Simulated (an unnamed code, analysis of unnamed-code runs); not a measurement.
```json
{"subject": "CaSeO3 (P2_1/c), nudged elastic band: V_Ca hop (3.8 Å) (q = −2)", "lattice_ang": [[6.3984, 6.7953, -0.0103], [-6.3984, 6.7953, 0.0103], [-4.9408, 0.0, 6.5249]], "atoms": [["Ca", 0.3589, 0.5075, 0.1314], ["Ca", 0.8611, 0.0077, 0.125], ["Ca", 0.6315, 0.4837, 0.8782], ["Ca", 0.7453, 0.8898, 0.6249], ["Ca", 0.2669, 0.1094, 0.3731], ["Ca", 0.7593, 0.6122, 0.3778], ["Ca", 0.1415, 0.9933, 0.8723], ["Se", 0.4882, 0.8497, 0.9012], ["Se", 0.9826, 0.3465, 0.9076], ["Se", 0.4053, 0.766, 0.4003], ["Se", 0.9179, 0.2522, 0.4077], ["Se", 0.101, 0.7324, 0.5957], ["Se", 0.6021, 0.241, 0.5932], ["Se", 0.0014, 0.6555, 0.0988], ["Se", 0.5064, 0.1546, 0.0982], ["O", 0.9887, 0.4135, 0.688], ["O", 0.5126, 0.9082, 0.6904], ["O", 0.1627, 0.7576, 0.8081], ["O", 0.6604, 0.2623, 0.8076], ["O", 0.3949, 0.2964, 0.465], ["O", 0.8892, 0.801, 0.4806], ["O", 0.339, 0.7394, 0.1884], ["O", 0.8402, 0.2328, 0.1909], ["O", 0.1232, 0.8988, 0.4236], ["O", 0.6263, 0.4099, 0.4274], ["O", 0.505, 0.0855, 0.3274], ["O", 0.9621, 0.6188, 0.2903], ["O", 0.3868, 0.6056, 0.575], ["O", 0.8807, 0.0963, 0.574], ["O", 0.4637, 0.3613, 0.0111], ["O", 0.9463, 0.8683, 0.9661], ["O", 0.337, 0.1217, 0.9571], ["O", 0.8389, 0.6296, 0.9249], ["O", 0.1224, 0.1709, 0.5236], ["O", 0.6165, 0.7106, 0.508], ["O", 0.0448, 0.1343, 0.0207], ["O", 0.5483, 0.6393, 0.0209], ["O", 0.1548, 0.3679, 0.0736], ["O", 0.6516, 0.8766, 0.0678]], "method": "plane-wave PAW DFT, r2SCAN; relaxation of all atoms of a defect supercell at fixed charge in a uniform background (and 2 further levels or steps)", "program": "unnamed code", "settings_of_one_run": "cutoff 500 eV, 1×1×1 k-mesh, hop length ideal 3.83341 Å", "cost": "4 runs, 13 min in all on 4 threads of Arm Neoverse V2, shared host (the runs of this entry)", "notes": "The cell carries charge −2 in a uniform background. One k-point samples the zone, so gaps and level spacings can miss the band edges.", "results": {"barrier_forward": "1.80 eV", "barrier_backward": "1.80 eV", "end_less_start": "0.00 eV", "hop_length": "3.71 Å", "band_iterations_as_the_log_counts_them": "15"}}
```

```json
{"subject": "Migration in CaSeO3 (P2_1/c): V_Ca hop (3.8 Å), charge 0", "lattice_ang": [[6.3984, 6.7953, -0.0103], [-6.3984, 6.7953, 0.0103], [-4.9408, 0.0, 6.5249]], "atoms": [["Ca", 0.3592, 0.5167, 0.1339], ["Ca", 0.8686, 0.9965, 0.1327], ["Ca", 0.6316, 0.4893, 0.8784], ["Ca", 0.7491, 0.8836, 0.6261], ["Ca", 0.2706, 0.1024, 0.3914], ["Ca", 0.755, 0.6179, 0.3738], ["Ca", 0.1363, 0.9886, 0.8608], ["Se", 0.4894, 0.8538, 0.8998], ["Se", 0.9962, 0.3339, 0.9202], ["Se", 0.4076, 0.76, 0.4074], ["Se", 0.9093, 0.2528, 0.3991], ["Se", 0.1047, 0.7294, 0.5997], ["Se", 0.608, 0.2454, 0.596], ["Se", 0.0019, 0.6527, 0.1023], ["Se", 0.4852, 0.1661, 0.082], ["O", 0.98, 0.4093, 0.6895], ["O", 0.5211, 0.9046, 0.6956], ["O", 0.1643, 0.755, 0.8112], ["O", 0.6762, 0.2673, 0.8101], ["O", 0.4018, 0.2899, 0.4768], ["O", 0.8933, 0.7988, 0.4826], ["O", 0.3435, 0.7474, 0.187], ["O", 0.8367, 0.2301, 0.184], ["O", 0.1296, 0.896, 0.4309], ["O", 0.6249, 0.414, 0.4245], ["O", 0.4997, 0.0819, 0.3169], ["O", 0.9572, 0.6323, 0.2854], ["O", 0.3862, 0.5947, 0.5718], ["O", 0.8723, 0.097, 0.5647], ["O", 0.4576, 0.3668, 0.0092], ["O", 0.9461, 0.8638, 0.9591], ["O", 0.3116, 0.1456, 0.9342], ["O", 0.8449, 0.6182, 0.9327], ["O", 0.1145, 0.1767, 0.5162], ["O", 0.618, 0.7055, 0.5165], ["O", 0.0525, 0.1269, 0.0253], ["O", 0.5501, 0.6442, 0.0238], ["O", 0.1685, 0.3579, 0.0762], ["O", 0.6456, 0.8875, 0.0675]], "method": "plane-wave PAW DFT, r2SCAN; relaxation of all atoms of a defect supercell (and 1 further level or step)", "program": "unnamed code", "settings_of_one_run": "cutoff 500 eV, 1×1×1 k-mesh, smearing width 0.01 eV, hop length ideal 3.83341 Å", "cost": "4 runs, 21 min in all on 4 threads of Arm Neoverse V2, shared host (the runs of this entry)", "notes": "One k-point samples the zone, so gaps and level spacings can miss the band edges. With an assumed prefactor of 1e13 per second it gives one hop a second along this one path at about 640 K; whether such hops link up through the crystal wasn’t checked.", "results": {"barrier_forward": "1.65 eV", "barrier_backward": "1.65 eV", "end_less_start": "0.00 eV", "hop_length": "3.77 Å", "band_iterations_as_the_log_counts_them": "14"}}
```

[Logs are printed without paths, hosts, clocks, repeated set-up lines and the standing remarks that a program may print on its own settings, such as how far it seeks lower states.]

[Hosts, paths, dates, database ids (printed as entryN), source tags and the programs' standing remarks are cut or masked in the printed files.]
